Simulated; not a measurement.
# The vacancy V_O (site 1) in K2MoO4 (C2/m) at charge 0, part 2 of 2

Wanted: the geometry of V_O (site 1) at charge 0 in K2MoO4 (C2/m), and the states that it brings. We take a cell of 56 host atoms with 1 O taken out.

Plane-wave PAW DFT, PBEsol; relaxation and single points of a defect supercell.

So far: Starting point; Relaxation, PBEsol.

**3. Levels and charges at this geometry**

Level of this step: plane-wave PAW DFT, PBEsol; single point of a neutral defect supercell on the structure relaxed with PBEsol.

Defect states can disperse in a cell of this size, so the energy is taken again at a 2×2×2 shifted mesh, on the relaxed structure. This run also reports how far each state near the gap is spread.

The sampling is now a 2×2×2 shifted mesh.

File q0.point/input.yaml:

```yaml
crystal:
  checkpoint: "../q0.relax.run"
  host: checkpoint
basis:
  ecutwfc: 420
  xc_grid: 2
hamiltonian:
  xc: pbesol
kpoints:
  mp_grid: { grid: [2, 2, 2], shift: [0.5, 0.5, 0.5] }
scf:
  occupations: { method: fermi_dirac, width: 0.01 }
  max_iter: 60
output:
  forces: true
  eigenvalues: true
  charged_corrections:
    epsilon: [2.71, 2.75, 2.72]
    static_epsilon: [[6.43, 0.0, -0.24], [0.0, 13.84, 0.0], [-0.24, 0.0, 5.46]]
    defect_position: [0.346946, 0.727723, 0.414362]
  eigenstates: { localisation: true }
  populations: true
  band_densities: [{ bands: [v1, v1] }, { bands: [c1, c1] }]
  write_density: true
  write_potential: true
  volumetric_format: npy
checkpoint:
  read: "../q0.relax.run"
  write: "../q0.point.run"
  compress: false
  write_wavefunctions: false
  write_every: 100000
```

Started as:

```bash
$ dft run input.yaml --threads 4 --pin off --max-ram 7536MiB --backend cpu --events-out ev --progress --plain --runs-dir out
```

Numbers of over 12 decimals in the logs are rounded to 6 here.

Log:

```text
[...]
crystal.checkpoint: the structure is that of <dir>, a `relax` run, at its step 6: its result, under pbesol at a charge of 0 e; 55 atoms read, 0 with a starting moment; crystal.structure_sha256 for this input is
[...]
Crystal: 55 atoms, lattice volume = 1005.578 Å³
Basis set: ecut = 420 eV, 19613 PW (Γ), exchange–correlation on 144×160×192 points (8 copies of the dense FFT grid, shifted against one another)
Bands: 276, of which v1, the nominal top of the filled ones, is band 221 counted from 1 (220 counted from 0)
Symmetry: 1 space group operations
[...]
k-points: 4 of 8 (time reversal used)
[...]
Stability of the state it starts from, as read at its close in the unpolarized treatment: not read negative (Ritz values of 1 − χ₀K, real part plus size of imaginary part, from 1.0 to 1.1, by its mixing steps under no symmetry)
[...]
iter 1 solved again at ethr=1.93e-7 eV; its pass at ethr=3.10e-3 eV (dr2=8.55e-4 eV) is discarded
[...]
SCF iter   6: F=-80858.050368 eV  HF=-80858.050368 eV  |F-HF|=7.74e-9  |Δ(HF+E_count)|=   1.54e-8  Δρ=1.95e-6  dr2=4.84e-8  ethr=2.26e-11  ⟨swp⟩=5.0  Hψ=6314  notcnv=0
SCF 1 converged in 6 iterations: F = -80858.050368 eV  dr2 = 4.84e-8
[...]
SCF converged after 6 iterations
Free energy (F): -80858.050368 eV
[...]
Internal energy: -80858.050368 eV  (E = F + TS)
E sigma→0 (E₀):  -80858.050368 eV
Fermi energy:    6.746562 eV
[...]
--- Forces (eV/Å), atoms counted from 1 ---
  atom   1  K     -0.00594342     0.00102464     0.00276243
  atom   2  K      0.00002296    -0.00043978     0.00107111
  [... 2 atoms left out ...]
  atom   5  K     -0.00132513    -0.00188375    -0.00179691
  [... 3 atoms left out ...]
  atom   9  K      0.00179308     0.00041652    -0.00003258
  [... 4 atoms left out ...]
  atom  14  K      0.00023021    -0.00401023    -0.00108732
  [... 8 atoms left out ...]
  atom  23  Mo    -0.00344118     0.00535386     0.00148296
  [... 1 atom left out ...]
  atom  25  O      0.00785405    -0.00385877     0.00059501
  [... 6 atoms left out ...]
  atom  32  O     -0.00759583     0.00524503     0.00012818
  [... 2 atoms left out ...]
  atom  35  O     -0.00528934     0.00019242     0.00643501
  [... 6 atoms left out ...]
  atom  42  O      0.00134340    -0.00146074    -0.00217466
  [... 11 atoms left out ...]
  atom  54  O      0.00635182    -0.00603892     0.00142834
  [... 1 atom left out ...]
  max |Σ_I F_I| component: 1.86e-5 eV/Å
--- Band table (eV) ---
[...]
[... further k-points left out ...]
--- Löwdin populations: 55 sites ---
  site symbol       q [e]
     0      K      8.1916
     1      K      8.1894
  [... 2 atoms left out ...]
     4      K      8.2069
  [... 3 atoms left out ...]
     8      K      8.2102
  [... 4 atoms left out ...]
    13      K      8.2113
  [... 8 atoms left out ...]
    22     Mo     13.1360
  [... 1 atom left out ...]
    24      O      6.7122
  [... 6 atoms left out ...]
    31      O      6.7192
  [... 2 atoms left out ...]
    34      O      6.6907
  [... 6 atoms left out ...]
    41      O      6.7053
  [... 11 atoms left out ...]
    53      O      6.7043
  [... 1 atom left out ...]
  spilling = 0.005873 (of n_electrons = 442.000000)
--- Band densities, each state counted as filled ---
  window                                       electrons  max residual (eV)  cut levels
  bands: [v1, v1]                               2.000000             3.2e-9           0
  bands: [c1, c1]                               2.000000             3.7e-5           0
```

Elapsed: 68 s, on 4 threads of Arm Neoverse V2, shared host; peak memory 4.9 GiB.

Reading the cycles: dr2 is the Hartree energy of the density residual (eV), the measure of convergence; HF is the Harris–Foulkes estimate of the energy, which meets the free energy F at convergence.

Under PBEsol at a 2×2×2 shifted mesh the largest force component on this structure is 0.02 eV/Å.

From eigenstates.tsv, first k-point; energies on the run's zero. The participation number counts the atoms that a state is spread over, of 55; bands count from 0.

| spin | band | energy (eV) | occupation | participation | largest share on | share |
| --- | --- | --- | --- | --- | --- | --- |
| both | 215 | 3.202 | 2.00 | 24.4 | O44 | 0.08 |
| both | 216 | 3.244 | 2.00 | 19.1 | O51 | 0.11 |
| both | 217 | 3.262 | 2.00 | 22.8 | O50 | 0.09 |
| both | 218 | 3.295 | 2.00 | 19.1 | O39 | 0.13 |
| both | 219 | 3.365 | 2.00 | 15.0 | O26 | 0.14 |
| both | 220 | 5.899 | 2.00 | 2.2 | Mo23 | 0.67 |
| both | 221 | 7.594 | 0.00 | 2.5 | Mo23 | 0.60 |
| both | 222 | 7.682 | 0.00 | 2.4 | Mo23 | 0.60 |
| both | 223 | 7.873 | 0.00 | 20.2 | Mo22 | 0.10 |
| both | 224 | 7.992 | 0.00 | 12.8 | Mo22 | 0.22 |
| both | 225 | 8.010 | 0.00 | 14.8 | Mo21 | 0.15 |

Under PBEsol at the first k-point of a 2×2×2 shifted mesh, the highest filled state is spread over 2 of 55 atoms, and the lowest empty one, 1.69 eV above it, is spread over 2 of 55 atoms.

Valence electrons by atom (Löwdin), nearest atoms first, with the excess over far atoms of the same element, which can also hold differences between inequivalent host sites (the log counts sites from 0):

| atom | distance from the centre (Å) | electrons | excess |
| --- | --- | --- | --- |
| Mo23 | 1.99 | 13.136 | 0.675 |
| O54 | 2.70 | 6.704 | -0.004 |
| O42 | 2.72 | 6.705 | -0.003 |
| K9 | 2.80 | 8.210 | 0.021 |
| K1 | 2.88 | 8.192 | 0.002 |
| O35 | 2.89 | 6.691 | -0.018 |
| K5 | 2.94 | 8.207 | 0.017 |
| K14 | 2.94 | 8.211 | 0.022 |

Smooth density of the highest filled band in the ac plane at fractional y = 0.728, through the centre, with atoms of Mo and O within 0.45 Å of it.

Ten steps, logarithmic in the rise over the least value, from '0' (0.00 Å⁻³) to '9' (0.48 Å⁻³), each cell a mean:
```
000000000000000000000000000
000000000000000000000000000
000000000000000000000000000
000000000000000000000000000
000000000000000000000000000
000000000000000000000000000
000000000000000000000000000
000000000000000000000000100
000000000000000000000011000
000011000000000122221000000
000000001222101145542100000
000000012345447588754210000
000000123568988899764210010
000001124578987856543100000
000000123456763311211000000
000000112344433223200000000
000000001122211023200000000
000000000000000000000000000
000000000000000000000000000
000000000000000000000000000
000000000000000000000000000
000000000000000000000000000
000000000000000000000000000
000000000000000000000000000
```
Columns run along a (9.6 Å), rows up along c (13.7 Å). Atoms in or near the plane, at fractional coordinates: Mo at (0.55, 0.47), Mo at (0.53, 0.98), O at (0.35, 0.91), O at (0.15, 0.08), O at (0.15, 0.58), O at (0.60, 0.33), O at (0.64, 0.87), O at (0.87, 0.15), O at (0.87, 0.64).

Smooth density of the lowest empty band in the ac plane at fractional y = 0.728, through the centre, with atoms of Mo and O within 0.45 Å of it.

Ten steps, logarithmic in the rise over the least value, from '_' (0.00 Å⁻³) to '@' (0.35 Å⁻³), each cell a mean:
```
______________________________________________________
______________________________________________________
______________________________________________________
______________________________________________________
______________________________________________________
______________________________________________________
______________________________________________________
______________________________________________________
______________________________________________________
______________________________....____________________
____________________......__..::::..______________..__
______________________....__--++--..__________________
______________________..==%%@@@@@@++::________________
____________________..--**@@@@####++..________________
____________________..::==++==__::--::..______________
____________________________::****++==::..____________
__________________________..--++++......______________
____________________________..::..____________________
______________________________________________________
______________________________________________________
______________________________________________________
______________________________________________________
______________________________________________________
______________________________________________________
```
Columns run along a (9.6 Å), rows up along c (13.7 Å). Atoms in or near the plane, at fractional coordinates: Mo at (0.55, 0.47), Mo at (0.53, 0.98), O at (0.35, 0.91), O at (0.15, 0.08), O at (0.15, 0.58), O at (0.60, 0.33), O at (0.64, 0.87), O at (0.87, 0.15), O at (0.87, 0.64).

Electrostatic potential energy in the ac plane at fractional y = 0.728, through the centre, with atoms of Mo and O within 0.45 Å of it. With pseudopotentials it is smooth inside the atoms' cores, unlike the true potential.

Values in eV, 13 rows by 16 columns, each cell a mean:
```
  6   8   9  10   6 -14 -14 -33 -44 -34   0   9  10  10   8   3
  8   5   5   8   5 -17 -10  -1  -8 -17 -33  -4  10   9   9   9
  5  -6  -7   4   8   8   8   8   9   6  -1   7   9   9   9   8
  8   6   6   8   8   6   5   6   8   8   8   8   9   5   3   9
  0   4 -11  -2   9   9   8   8   9   8   8   9   9 -13 -22  -2
-37  -8 -13  -2  10  10   9   7   4   5   8  10  10   7  -6 -38
 -6   5   9  10  10  10   7 -15 -39 -35  -4   9  10   9   3 -14
  9   8   8   9  10  10   8  -8 -29 -29  -4   9  10  10   9   7
  5  -2  -1   6   8   9   9   9   4 -28 -22   8   9   8   8   8
  5  -3  -2   6   8   7   6   7   8   8   8   9   9   9   9   8
  7   7   7   8   9   7   5   6   8   8   7   8   9 -10 -24   3
-23  -4 -21  -8  10   9   9   9   9   9   9   9  10   3 -10 -23
-26  -2   6   9  10   9   7  -3 -14  -5   6   9   9   8  -3 -28
```
Columns run along a (9.6 Å; values clipped at the 3rd and 97th percentile), rows up along c (13.7 Å). Atoms in or near the plane, at fractional coordinates: Mo at (0.55, 0.47), Mo at (0.53, 0.98), O at (0.35, 0.91), O at (0.15, 0.08), O at (0.15, 0.58), O at (0.60, 0.33), O at (0.64, 0.87), O at (0.87, 0.15), O at (0.87, 0.64).

**4. A variation**

The same structure is run with another model, to see what that does to the forces and levels; the change is named below.

File q0.try0/input.yaml:

```yaml
crystal:
  lattice:
    - [-3.24276049, 6.0559037, 6.76040207]
    - [9.04886798, 0.0, 6.73828767]
    - [12.29162847, 6.0559037, -0.0221144]
  atoms:
    - { symbol: K, position: [0.12898611, 0.62624296, 0.35700667] }
    - { symbol: K, position: [0.13763984, 0.62493649, 0.8634948] }
[... 2 atom lines left out ...]
    - { symbol: K, position: [0.37000422, 0.87497691, 0.13280473] }
[... 3 atom lines left out ...]
    - { symbol: K, position: [0.20673403, 0.05354766, 0.29646948] }
[... 4 atom lines left out ...]
    - { symbol: K, position: [0.30383277, 0.44787208, 0.71023613] }
[... 8 atom lines left out ...]
    - { symbol: Mo, position: [0.54526831, 0.71010958, 0.4744427] }
[... 1 atom line left out ...]
    - { symbol: O, position: [0.40326627, 0.51085491, 0.35022224] }
[... 6 atom lines left out ...]
    - { symbol: O, position: [0.10309838, 0.9821838, 0.16011672] }
[... 2 atom lines left out ...]
    - { symbol: O, position: [0.58863137, 0.49478881, 0.65013379] }
[... 1 atom line left out ...]
    - { symbol: O, position: [0.15386176, 0.76797869, 0.58409872] }
[... 4 atom lines left out ...]
    - { symbol: O, position: [0.60474637, 0.74952897, 0.33410109] }
[... 2 atom lines left out ...]
    - { symbol: O, position: [0.37007048, 0.26814001, 0.64630416] }
[... 8 atom lines left out ...]
    - { symbol: O, position: [0.48734757, 0.88547576, 0.45262859] }
    - { symbol: O, position: [0.53414273, 0.85221384, 0.97902064] }
  host:
    repeats: [1, 1, 1]
    atoms:
      - { symbol: K, position: [0.13761593, 0.62723073, 0.36238407] }
      - { symbol: K, position: [0.13761593, 0.62723073, 0.86238407] }
      # ... 54 more atoms of the perfect host
basis:
  ecutwfc: 420
  xc_grid: 2
hamiltonian:
  xc: pbesol
  hubbard: { sites: [{ species: Mo, l: d, u_eff: 6.0 }], double_counting: amf }
kpoints:
  mp_grid: { grid: [1, 1, 1], shift: [0.25, 0.25, 0.25] }
scf:
  occupations: { method: fixed }
  max_iter: 60
output:
  forces: true
  eigenvalues: true
  charged_corrections:
    epsilon: [2.71, 2.75, 2.72]
    static_epsilon: [[6.43, 0.0, -0.24], [0.0, 13.84, 0.0], [-0.24, 0.0, 5.46]]
    defect_position: [0.346946, 0.727723, 0.414362]
```

Log:

```text
[...]
K: projections on atomic orbitals take those of the free atom [Ne] 3s2 3p6 4s1, of charge +0.00 (hamiltonian.pseudopotentials.projection_atoms); the dataset's partial waves leave at most 2.3e-7 of an orbital's norm unspanned inside its sphere
Mo: projections on atomic orbitals take those of the free atom [Ar 3d10] 4s2 4p6 4d5 5s1, of charge +0.00 (hamiltonian.pseudopotentials.projection_atoms); the dataset's partial waves leave at most 6.0e-6 of an orbital's norm unspanned inside its sphere
O: projections on atomic orbitals take those of the free atom [He] 2s2 2p4, of charge +0.00 (hamiltonian.pseudopotentials.projection_atoms); the dataset's partial waves leave at most 1.9e-8 of an orbital's norm unspanned inside its sphere
[...]
Crystal: 55 atoms, lattice volume = 1005.578 Å³
Basis set: ecut = 420 eV, 19613 PW (Γ), exchange–correlation on 144×160×192 points (8 copies of the dense FFT grid, shifted against one another)
Bands: 276, of which v1, the nominal top of the filled ones, is band 221 counted from 1 (220 counted from 0)
Symmetry: 1 space group operations
[...]
k-points: 1
[...]
SCF iter   1: F=—  HF=-80896.040546 eV  |F-HF|=—  |Δ(HF+E_count)|=         —  Δρ=8.18e-2  dr2=1.43e2  ethr=3.10e-3  ⟨swp⟩=5.0  Hψ=877  notcnv=0  defer=50
[...]
SCF iter  16: F=-80859.011718 eV  HF=-80859.011718 eV  |F-HF|=1.43e-8  |Δ(HF+E_count)|=   2.68e-8  Δρ=1.49e-6  dr2=1.97e-8  ethr=2.26e-11  ⟨swp⟩=12.0  Hψ=1666  notcnv=0
SCF 1 converged in 16 iterations: F = -80859.011718 eV  dr2 = 1.97e-8
[...]
SCF converged after 16 iterations
Free energy (F): -80859.011718 eV
[...]
Internal energy: -80859.011718 eV  (E = F + TS)
E sigma→0 (E₀):  -80859.011718 eV
Fermi energy:    4.784561 eV
[...]
DFT+U double counting: amf (around mean field; hamiltonian.hubbard.double_counting)
--- Forces (eV/Å), atoms counted from 1 ---
  atom   1  K     -0.02248158    -0.03063571    -0.03234523
  atom   2  K      0.00678210     0.00721669     0.00501357
  [... 2 atoms left out ...]
  atom   5  K     -0.03079142     0.02829223     0.03150904
  [... 3 atoms left out ...]
  atom   9  K      0.02377262     0.03513047     0.04139990
  [... 4 atoms left out ...]
  atom  14  K     -0.00678608     0.05161646     0.01267016
  [... 8 atoms left out ...]
  atom  23  Mo    -0.05551206    -0.02478447    -0.04090215
  [... 1 atom left out ...]
  atom  25  O      0.05083268    -0.01982187     0.02463760
  [... 6 atoms left out ...]
  atom  32  O      0.00437626     0.06208486    -0.01609186
  [... 2 atoms left out ...]
  atom  35  O      0.05298393     0.57178840    -0.55851755
  [... 6 atoms left out ...]
  atom  42  O     -0.69221170    -0.27567232     0.27423842
  [... 11 atoms left out ...]
  atom  54  O      0.70396575    -0.28072936     0.32061913
  [... 1 atom left out ...]
  max |Σ_I F_I| component: 3.15e-5 eV/Å
--- Band table (eV) ---
[...]
Occupation matrices written to <dir>
```

It took 26 s on 4 threads; peak memory 1.9 GiB; 1.7 min of CPU time.

The change under test: hamiltonian.hubbard. Keys that steer the run, such as step limits, occupations and the start, can differ too, as the input shows.

With another functional, other potentials or another cell content the total energies don't compare. The largest force component is 0.704 eV/Å, against 0.009 at the end of the first run.

From the caveats of place-levels on the PBEsol run of this state at a 2×2×2 shifted mesh, each cut to its opening words:

- charge 0: its displacements don't fall off away from the defect: farther atoms stand 0.075 Å off the host's places

**5. Summary of results**

| Property | Result |
| --- | --- |
| charge | 0 |
| total moment | none, the run has no spin polarisation |
| energy gained in the first finished relaxation of this state as set up | 1.69 eV, from the randomly displaced start |
| largest displacement from the ideal sites | 0.38 Å |
| atoms nearest to the centre | Mo 1.99, O 2.70, O 2.72, K 2.80, K 2.88, O 2.89, K 2.94, K 2.94 Å |
| highest filled state at the first k-point | spread over 2 of 55 atoms |
| lowest empty state at the first k-point | 1.69 eV above it, spread over 2 of 55 atoms |

What this shows: At charge 0 the cell relaxes by 1.69 eV from its start (a figure that depends in part on that start) in its first finished relaxation; after the last one (PBEsol) atoms stand up to 0.38 Å from the ideal sites; at the first k-point the highest filled state is spread over 2 of 55 atoms and the lowest empty one lies 1.69 eV above it. place-levels (PBEsol) holds charge 0 at 0 μB, and puts (+1/0) at 2.45 eV and (0/−1) at 4.33 eV (with band filling) above the valence top, with a gap of 4.33 eV. The energy fell by 1.686 eV from the randomly displaced start; against the sites as typed, O54 ends farthest off, by 0.38 Å, once the mean shift is taken out. Limits: PBEsol makes the gap too small and tends to spread out bound carriers.

[Logs are printed without paths, hosts, clocks, repeated set-up lines and the standing remarks that a program may print on its own settings, such as how far it seeks lower states.]

[Hosts, paths, dates, database ids (printed as entryN), source tags and the programs' standing remarks are cut or masked in the printed files.]

[A defect's name tells the site on which it was built; relaxed atoms can leave that site.]

[For some hosts the program warned that the k-mesh of the response run may be too coarse for force constants and the static dielectric constant; such warnings are not shown here.]
